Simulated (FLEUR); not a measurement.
# Fe3Ge: a ladder in all numerical settings together, part 2 of 3

Two starts of Fe3Ge are run at each rung of all numerical settings together. Which rung is enough?

FLEUR MaX-R8.1; PBE; all-electron FLAPW, Dirac cores, scalar-relativistic bands.

So far, largest spin moment in the muffin-tin sphere (μB): step 2 (rung 1 (Kmax 2.34 1/bohr, mesh 4×4×4), start ferro +++) 2.26; step 3 (rung 1 (Kmax 2.34 1/bohr, mesh 4×4×4), start ferri ++-) 2.19; step 4 (rung 2 (Kmax 2.88 1/bohr, mesh 6×6×6), start ferro +++) 2.28.

## 5. Rung 2 (Kmax 2.88 1/bohr, mesh 6×6×6), start ferri ++-

inp.xml reads:

```
<?xml version="1.0" encoding="UTF-8" standalone="no"?>
<fleurInput fleurInputVersion="0.39">
   <comment>
      Fe3Ge
   </comment>
   <calculationSetup>
      <cutoffs Kmax="2.88" Gmax="8.6" GmaxXC="8.6" numbands="0"/>
      <scfLoop itmax="90" minDistance="0.00002" maxIterBroyd="15" imix="Anderson" alpha="0.05" precondParam="0.0" spinf="2.0" sdNocoIR="T"/>
      <coreElectrons ctail="T" frcor="F" kcrel="0" coretail_lmax="0"/>
      <xcFunctional name="pbe" relativisticCorrections="F"/>
      <magnetism jspins="2"/>
      <soc l_soc="F" theta="0.0" phi="0.0" spav="F"/>
      <expertModes spex="0" secvar="F"/>
      <geometryOptimization l_f="F" forcealpha="1.0" forcemix="BFGS" epsdisp="0.00001" epsforce="0.00001"/>
      <ldaU l_linMix="F" mixParam="0.05" spinf="1.0"/>
   </calculationSetup>
   <cell>
      <bzIntegration valenceElectrons="62.0" mode="hist" fermiSmearingEnergy="0.00293995">
         <kPointListSelection listName="default-1"/>
         <xi:include xmlns:xi="http://www.w3.org/2001/XInclude" href="kpts.xml"> </xi:include>
      </bzIntegration>
      <xi:include xmlns:xi="http://www.w3.org/2001/XInclude" href="sym.xml"> </xi:include>
      <bulkLattice scale="1.0">
         <bravaisMatrix>
            <row-1>    6.9173434617558840     0.0000000000000000     0.0000000000000000</row-1>
            <row-2>    0.0000000000000000     6.9173434617558840     0.0000000000000000</row-2>
            <row-3>    0.0000000000000000     0.0000000000000000     6.9173434617558840</row-3>
         </bravaisMatrix>
      </bulkLattice>
   </cell>
   <atomSpecies>
      <species name="Iron (Fe) 2.800" element="Fe" atomicNumber="26">
         <mtSphere radius="2.38" gridPoints="787" logIncrement="0.016"/>
         <atomicCutoffs lmax="6" lnonsphr="6"/>
         <electronConfig flipSpins="F">
            <coreConfig>(1s1/2) (2s1/2) (2p1/2) (2p3/2)</coreConfig>
            <valenceConfig>(3s1/2) (3p1/2) (3p3/2) (4s1/2) (3d3/2) (3d5/2)</valenceConfig>
            <stateOccupation state="(3d3/2)" spinUp="1.4" spinDown="1.0"/>
            <stateOccupation state="(3d5/2)" spinUp="3.0" spinDown="0.6"/>
         </electronConfig>
         <energyParameters s="4" p="4" d="3" f="4"/>
         <lo type="SCLO" l="0" n="3" eDeriv="0"/>
         <lo type="SCLO" l="1" n="3" eDeriv="0"/>
      </species>
      <species name="Iron (Fe) -2.800" element="Fe" atomicNumber="26">
         <mtSphere radius="2.38" gridPoints="787" logIncrement="0.016"/>
         <atomicCutoffs lmax="6" lnonsphr="6"/>
         <electronConfig flipSpins="F">
            <coreConfig>(1s1/2) (2s1/2) (2p1/2) (2p3/2)</coreConfig>
            <valenceConfig>(3s1/2) (3p1/2) (3p3/2) (4s1/2) (3d3/2) (3d5/2)</valenceConfig>
            <stateOccupation state="(3d3/2)" spinUp="1.0" spinDown="1.4"/>
            <stateOccupation state="(3d5/2)" spinUp="0.6" spinDown="3.0"/>
         </electronConfig>
         <energyParameters s="4" p="4" d="3" f="4"/>
         <lo type="SCLO" l="0" n="3" eDeriv="0"/>
         <lo type="SCLO" l="1" n="3" eDeriv="0"/>
      </species>
      <species name="Germanium (Ge)" element="Ge" atomicNumber="32">
         <mtSphere radius="2.38" gridPoints="787" logIncrement="0.016"/>
         <atomicCutoffs lmax="6" lnonsphr="6"/>
         <electronConfig flipSpins="F">
            <coreConfig>(1s1/2) (2s1/2) (2p1/2) (2p3/2) (3s1/2) (3p1/2) (3p3/2)</coreConfig>
            <valenceConfig>(4s1/2) (3d3/2) (3d5/2) (4p1/2) (4p3/2)</valenceConfig>
            <stateOccupation state="(4p1/2)" spinUp="0.333333" spinDown="0.333333"/>
            <stateOccupation state="(4p3/2)" spinUp="0.666667" spinDown="0.666667"/>
         </electronConfig>
         <energyParameters s="4" p="4" d="3" f="4"/>
      </species>
   </atomSpecies>
   <atomGroups>
      <atomGroup species="Iron (Fe) 2.800">
         <relPos label="                   1">.0000000000 1.000/2.000 1.000/2.000</relPos>
         <relPos label="                   2">1.000/2.000 1.000/2.000 .0000000000</relPos>
         <force calculate="T" relaxXYZ="TTT"/>
      </atomGroup>
      <atomGroup species="Iron (Fe) -2.800">
         <relPos label="                   3">1.000/2.000 .0000000000 1.000/2.000</relPos>
         <force calculate="T" relaxXYZ="TTT"/>
      </atomGroup>
      <atomGroup species="Germanium (Ge)">
         <relPos label="                   4">.0000000000 .0000000000 .0000000000</relPos>
         <force calculate="T" relaxXYZ="TTT"/>
      </atomGroup>
   </atomGroups>
   <output dos="F" band="F" slice="F">
      <bandDOS minEnergy="-.5*Htr" maxEnergy="0.5*Htr" sigma="0.015" storeEVData="T"/>
      <plotting iplot="0" polar="F">
         <plot TwoD="T" vec1="  1.0  0.0  0.0" vec2="  0.0  1.0  0.0" vec3="  0.0  0.0  1.0" zero="  0.0  0.0  0.0" file="plot"/>
      </plotting>
      <moessbauerParams electricFieldGradient="F" isomerShift="F" coreHyperfine="F" valenceHyperfine="F"/>
   </output>
</fleurInput>
```

crystal.txt reads:

```
Fe3Ge
&input film=F cartesian=F /
3.66050052000  0.00000000000  0.00000000000
0.00000000000  3.66050052000  0.00000000000
0.00000000000  0.00000000000  3.66050052000
1.8897261246
1.0 1.0 1.0

4
26 0.00000000000  0.50000000000  0.50000000000 : 2.800
26 0.50000000000  0.50000000000  0.00000000000 : 2.800
26 0.50000000000  0.00000000000  0.50000000000 : -2.800
32 0.00000000000  0.00000000000  0.00000000000

&kpt div1=6 div2=6 div3=6 gamma=T /
```

On the command line:

```bash
OMP_NUM_THREADS=1 inpgen -f crystal.txt > inpgen.log  # inp.xml is then edited as shown
OMP_NUM_THREADS=1 mpirun -n 4 fleur_MPI > fleur.log
```

The program printed:

```text
[banner, memory and clock lines left out]
Welcome to FLEUR        (www.flapw.de)
      MaX-Release 8.1          (www.max-centre.eu)

 ========== k-point set info ==========
 Selected k-point list: default-1
 k-point list type: mesh
 6 x 6 x 6
 Number of k points: 40

 [... set-up left out ...]
 Iteration:     1   Distance:      13.85233620 me/bohr^3
 Iteration:     2   Distance:      13.18184100 me/bohr^3
 Iteration:     3   Distance:       8.20193314 me/bohr^3
 Iteration:     4   Distance:       7.26179975 me/bohr^3
 Iteration:     5   Distance:       2.47589441 me/bohr^3
[...]
<sumOfEigenvalues value="    -3412.5702019690">
               <coreElectrons value="-3367.2602006271"/>
               <valenceElectrons value="-45.3100013419"/>
            </sumOfEigenvalues>
         [... left out ...]
            <freeEnergy value="-5917.3881752402"/>
            <extrapolationTo0K value="-5917.3861740475"/>
         </totalEnergy>
         <densityConvergence units="me/bohr^3">
            <chargeDensity spin="1" distance="0.0000089757"/>
            <chargeDensity spin="2" distance="0.0000071035"/>
            <overallChargeDensity distance="0.0000082562"/>
            <spinDensity distance="0.0000139241"/>
         </densityConvergence>
      </iteration>
```

It took 16 s on 4 MPI ranks of Intel Xeon 6975P-C (Granite Rapids), shared host; peak memory 0.23 GiB; 60 s of CPU time.

Numbers from this step:

```yaml
free_energy: -161020.3352 eV
program_s_band_gap_on_this_mesh_in_a_metal_only_a_level_spacing: 0.001238 eV
magnetization: 2.373 μB
final_state: ferrimagnetic
largest_moment: 2.193 μB
```

This start lies +206.5 meV a seeded atom from the first, a change of -10.3 meV since rung 1; its largest moment is 2.19 μB.

## 6. Rung 3 (Kmax 3.6 1/bohr, mesh 8×8×8), start ferro +++

The k list default-1 (kpts.xml, not shown) is a Γ-centred 8×8×8 mesh.

inp.xml, as its differences from that of step 5:

```diff
@@ -6,3 +6,3 @@
    <calculationSetup>
-      <cutoffs Kmax="2.88" Gmax="8.6" GmaxXC="8.6" numbands="0"/>
+      <cutoffs Kmax="3.6" Gmax="10.8" GmaxXC="10.8" numbands="0"/>
       <scfLoop itmax="90" minDistance="0.00002" maxIterBroyd="15" imix="Anderson" alpha="0.05" precondParam="0.0" spinf="2.0" sdNocoIR="T"/>
@@ -33,3 +33,3 @@
          <mtSphere radius="2.38" gridPoints="787" logIncrement="0.016"/>
-         <atomicCutoffs lmax="6" lnonsphr="6"/>
+         <atomicCutoffs lmax="8" lnonsphr="6"/>
          <electronConfig flipSpins="F">
@@ -44,18 +44,5 @@
       </species>
-      <species name="Iron (Fe) -2.800" element="Fe" atomicNumber="26">
-         <mtSphere radius="2.38" gridPoints="787" logIncrement="0.016"/>
-         <atomicCutoffs lmax="6" lnonsphr="6"/>
-         <electronConfig flipSpins="F">
-            <coreConfig>(1s1/2) (2s1/2) (2p1/2) (2p3/2)</coreConfig>
-            <valenceConfig>(3s1/2) (3p1/2) (3p3/2) (4s1/2) (3d3/2) (3d5/2)</valenceConfig>
-            <stateOccupation state="(3d3/2)" spinUp="1.0" spinDown="1.4"/>
-            <stateOccupation state="(3d5/2)" spinUp="0.6" spinDown="3.0"/>
-         </electronConfig>
-         <energyParameters s="4" p="4" d="3" f="4"/>
-         <lo type="SCLO" l="0" n="3" eDeriv="0"/>
-         <lo type="SCLO" l="1" n="3" eDeriv="0"/>
-      </species>
       <species name="Germanium (Ge)" element="Ge" atomicNumber="32">
          <mtSphere radius="2.38" gridPoints="787" logIncrement="0.016"/>
-         <atomicCutoffs lmax="6" lnonsphr="6"/>
+         <atomicCutoffs lmax="8" lnonsphr="6"/>
          <electronConfig flipSpins="F">
@@ -73,5 +60,2 @@
          <relPos label="                   2">1.000/2.000 1.000/2.000 .0000000000</relPos>
-         <force calculate="T" relaxXYZ="TTT"/>
-      </atomGroup>
-      <atomGroup species="Iron (Fe) -2.800">
          <relPos label="                   3">1.000/2.000 .0000000000 1.000/2.000</relPos>
```

crystal.txt, as its differences from that of step 5:

```diff
@@ -11,5 +11,5 @@
 26 0.50000000000  0.50000000000  0.00000000000 : 2.800
-26 0.50000000000  0.00000000000  0.50000000000 : -2.800
+26 0.50000000000  0.00000000000  0.50000000000 : 2.800
 32 0.00000000000  0.00000000000  0.00000000000
 
-&kpt div1=6 div2=6 div3=6 gamma=T /
+&kpt div1=8 div2=8 div3=8 gamma=T /
```

The program printed:

```text
[banner, memory and clock lines left out]
Welcome to FLEUR        (www.flapw.de)
      MaX-Release 8.1          (www.max-centre.eu)

 ========== k-point set info ==========
 Selected k-point list: default-1
 k-point list type: mesh
 0 x 0 x 0
 Number of k points: 36

 [... set-up left out ...]
 Iteration:     1   Distance:      11.97961392 me/bohr^3
 Iteration:     2   Distance:      11.45555128 me/bohr^3
 Iteration:     3   Distance:       7.11295148 me/bohr^3
 Iteration:     4   Distance:       4.23357735 me/bohr^3
 Iteration:     5   Distance:       3.92426761 me/bohr^3
[...]
<sumOfEigenvalues value="    -3408.2826602316">
               <coreElectrons value="-3365.0981840669"/>
               <valenceElectrons value="-43.1844761647"/>
            </sumOfEigenvalues>
         [... left out ...]
            <freeEnergy value="-5917.5023752865"/>
            <extrapolationTo0K value="-5917.5012414129"/>
         </totalEnergy>
         <densityConvergence units="me/bohr^3">
            <chargeDensity spin="1" distance="0.0000023880"/>
            <chargeDensity spin="2" distance="0.0000027123"/>
            <overallChargeDensity distance="0.0000028633"/>
            <spinDensity distance="0.0000042332"/>
         </densityConvergence>
      </iteration>
```

Elapsed: 18 s, on 4 MPI ranks; peak memory 0.25 GiB; 71 s of CPU time.

Numbers from this step:

```yaml
free_energy: -161023.4427 eV
program_s_band_gap_on_this_mesh_in_a_metal_only_a_level_spacing: 0.01886 eV
magnetization: 6.573 μB
final_state: ferromagnetic, with opposed induced moments
largest_moment: 2.272 μB
```

The largest moment moves by -0.01 μB from rung 2, at 2.6 times its CPU time.

## 7. Rung 3 (Kmax 3.6 1/bohr, mesh 8×8×8), start ferri ++-

inp.xml, as its differences from that of step 6:

```diff
@@ -44,2 +44,15 @@
       </species>
+      <species name="Iron (Fe) -2.800" element="Fe" atomicNumber="26">
+         <mtSphere radius="2.38" gridPoints="787" logIncrement="0.016"/>
+         <atomicCutoffs lmax="8" lnonsphr="6"/>
+         <electronConfig flipSpins="F">
+            <coreConfig>(1s1/2) (2s1/2) (2p1/2) (2p3/2)</coreConfig>
+            <valenceConfig>(3s1/2) (3p1/2) (3p3/2) (4s1/2) (3d3/2) (3d5/2)</valenceConfig>
+            <stateOccupation state="(3d3/2)" spinUp="1.0" spinDown="1.4"/>
+            <stateOccupation state="(3d5/2)" spinUp="0.6" spinDown="3.0"/>
+         </electronConfig>
+         <energyParameters s="4" p="4" d="3" f="4"/>
+         <lo type="SCLO" l="0" n="3" eDeriv="0"/>
+         <lo type="SCLO" l="1" n="3" eDeriv="0"/>
+      </species>
       <species name="Germanium (Ge)" element="Ge" atomicNumber="32">
@@ -60,2 +73,5 @@
          <relPos label="                   2">1.000/2.000 1.000/2.000 .0000000000</relPos>
+         <force calculate="T" relaxXYZ="TTT"/>
+      </atomGroup>
+      <atomGroup species="Iron (Fe) -2.800">
          <relPos label="                   3">1.000/2.000 .0000000000 1.000/2.000</relPos>
```

crystal.txt, as its differences from that of step 6:

```diff
@@ -11,3 +11,3 @@
 26 0.50000000000  0.50000000000  0.00000000000 : 2.800
-26 0.50000000000  0.00000000000  0.50000000000 : 2.800
+26 0.50000000000  0.00000000000  0.50000000000 : -2.800
 32 0.00000000000  0.00000000000  0.00000000000
```

The program printed:

```text
[banner, memory and clock lines left out]
Welcome to FLEUR        (www.flapw.de)
      MaX-Release 8.1          (www.max-centre.eu)

 ========== k-point set info ==========
 Selected k-point list: default-1
 k-point list type: mesh
 0 x 0 x 0
 Number of k points: 76

 [... set-up left out ...]
 Iteration:     1   Distance:      13.12666713 me/bohr^3
 Iteration:     2   Distance:      12.48870168 me/bohr^3
 Iteration:     3   Distance:       8.60362026 me/bohr^3
 Iteration:     4   Distance:       6.28665927 me/bohr^3
 Iteration:     5   Distance:       3.73451728 me/bohr^3
[...]
<sumOfEigenvalues value="    -3408.4147329107">
               <coreElectrons value="-3365.1680440223"/>
               <valenceElectrons value="-43.2466888883"/>
            </sumOfEigenvalues>
         [... left out ...]
            <freeEnergy value="-5917.4800290930"/>
            <extrapolationTo0K value="-5917.4780587882"/>
         </totalEnergy>
         <densityConvergence units="me/bohr^3">
            <chargeDensity spin="1" distance="0.0000104309"/>
            <chargeDensity spin="2" distance="0.0000074826"/>
            <overallChargeDensity distance="0.0000111327"/>
            <spinDensity distance="0.0000143404"/>
         </densityConvergence>
      </iteration>
```

Wall time 50 s (4 MPI ranks); peak memory 0.28 GiB.

This step gave:

| Item | Value |
| --- | --- |
| free energy | -161022.8347 eV |
| program's band gap on this mesh (in a metal only a level spacing) | 0.005911 eV |
| magnetization | 2.312 μB |
| final state | ferrimagnetic |
| largest moment | 2.186 μB |

This start lies +202.7 meV a seeded atom from the first, a change of -3.8 meV since rung 2; its largest moment is 2.19 μB.

## 8. Rung 4 (Kmax 4.14 1/bohr, mesh 10×10×10), start ferro +++

The k list default-1 (kpts.xml, not shown) is a Γ-centred 10×10×10 mesh.

inp.xml, as its differences from that of step 7:

```diff
@@ -6,3 +6,3 @@
    <calculationSetup>
-      <cutoffs Kmax="3.6" Gmax="10.8" GmaxXC="10.8" numbands="0"/>
+      <cutoffs Kmax="4.14" Gmax="12.4" GmaxXC="12.4" numbands="0"/>
       <scfLoop itmax="90" minDistance="0.00002" maxIterBroyd="15" imix="Anderson" alpha="0.05" precondParam="0.0" spinf="2.0" sdNocoIR="T"/>
@@ -33,3 +33,3 @@
          <mtSphere radius="2.38" gridPoints="787" logIncrement="0.016"/>
-         <atomicCutoffs lmax="8" lnonsphr="6"/>
+         <atomicCutoffs lmax="10" lnonsphr="8"/>
          <electronConfig flipSpins="F">
@@ -44,18 +44,5 @@
       </species>
-      <species name="Iron (Fe) -2.800" element="Fe" atomicNumber="26">
-         <mtSphere radius="2.38" gridPoints="787" logIncrement="0.016"/>
-         <atomicCutoffs lmax="8" lnonsphr="6"/>
-         <electronConfig flipSpins="F">
-            <coreConfig>(1s1/2) (2s1/2) (2p1/2) (2p3/2)</coreConfig>
-            <valenceConfig>(3s1/2) (3p1/2) (3p3/2) (4s1/2) (3d3/2) (3d5/2)</valenceConfig>
-            <stateOccupation state="(3d3/2)" spinUp="1.0" spinDown="1.4"/>
-            <stateOccupation state="(3d5/2)" spinUp="0.6" spinDown="3.0"/>
-         </electronConfig>
-         <energyParameters s="4" p="4" d="3" f="4"/>
-         <lo type="SCLO" l="0" n="3" eDeriv="0"/>
-         <lo type="SCLO" l="1" n="3" eDeriv="0"/>
-      </species>
       <species name="Germanium (Ge)" element="Ge" atomicNumber="32">
          <mtSphere radius="2.38" gridPoints="787" logIncrement="0.016"/>
-         <atomicCutoffs lmax="8" lnonsphr="6"/>
+         <atomicCutoffs lmax="10" lnonsphr="8"/>
          <electronConfig flipSpins="F">
@@ -73,5 +60,2 @@
          <relPos label="                   2">1.000/2.000 1.000/2.000 .0000000000</relPos>
-         <force calculate="T" relaxXYZ="TTT"/>
-      </atomGroup>
-      <atomGroup species="Iron (Fe) -2.800">
          <relPos label="                   3">1.000/2.000 .0000000000 1.000/2.000</relPos>
```

crystal.txt, as its differences from that of step 7:

```diff
@@ -11,5 +11,5 @@
 26 0.50000000000  0.50000000000  0.00000000000 : 2.800
-26 0.50000000000  0.00000000000  0.50000000000 : -2.800
+26 0.50000000000  0.00000000000  0.50000000000 : 2.800
 32 0.00000000000  0.00000000000  0.00000000000
 
-&kpt div1=8 div2=8 div3=8 gamma=T /
+&kpt div1=10 div2=10 div3=10 gamma=T /
```

The program printed:

```text
[banner, memory and clock lines left out]
Welcome to FLEUR        (www.flapw.de)
      MaX-Release 8.1          (www.max-centre.eu)

 ========== k-point set info ==========
 Selected k-point list: default-1
 k-point list type: mesh
 10 x 10 x 10
 Number of k points: 56

 [... set-up left out ...]
 Iteration:     1   Distance:      11.77411512 me/bohr^3
 Iteration:     2   Distance:      11.24880308 me/bohr^3
 Iteration:     3   Distance:       7.10287553 me/bohr^3
 Iteration:     4   Distance:       4.14071416 me/bohr^3
 Iteration:     5   Distance:       3.83819899 me/bohr^3
[...]
<sumOfEigenvalues value="    -3405.7727544982">
               <coreElectrons value="-3363.9689860239"/>
               <valenceElectrons value="-41.8037684743"/>
            </sumOfEigenvalues>
         [... left out ...]
            <freeEnergy value="-5917.5094753041"/>
            <extrapolationTo0K value="-5917.5082453544"/>
         </totalEnergy>
         <densityConvergence units="me/bohr^3">
            <chargeDensity spin="1" distance="0.0000042014"/>
            <chargeDensity spin="2" distance="0.0000044063"/>
            <overallChargeDensity distance="0.0000064670"/>
            <spinDensity distance="0.0000056843"/>
         </densityConvergence>
      </iteration>
```

Run time: 50 s. Hardware: 4 MPI ranks; peak memory 0.25 GiB; 3.3 min of CPU time.

Read from the output:

```
free energy                                                       : -161023.6359 eV
program's band gap on this mesh (in a metal only a level spacing) : 0.004404 eV
magnetization                                                     : 6.576 μB
final state                                                       : ferromagnetic, with opposed induced moments
largest moment                                                    : 2.272 μB
```

The largest moment is that of rung 3, at 2.8 times its CPU time.

[end of part 2 of 3]

[Logs and program files are shortened in this print: banners, set-up blocks, solver, clock and traceback lines can be left out without a mark of their own.]

[Logs are printed without paths, hosts, clocks, repeated set-up lines and the standing remarks that a program may print on its own settings, such as how far it seeks lower states.]

[Hosts, paths, dates, database ids (printed as entryN), source tags and the programs' standing remarks are cut or masked in the printed files.]

[Where a cell is said to come from a database of computed structures, the database is the Materials Project.]
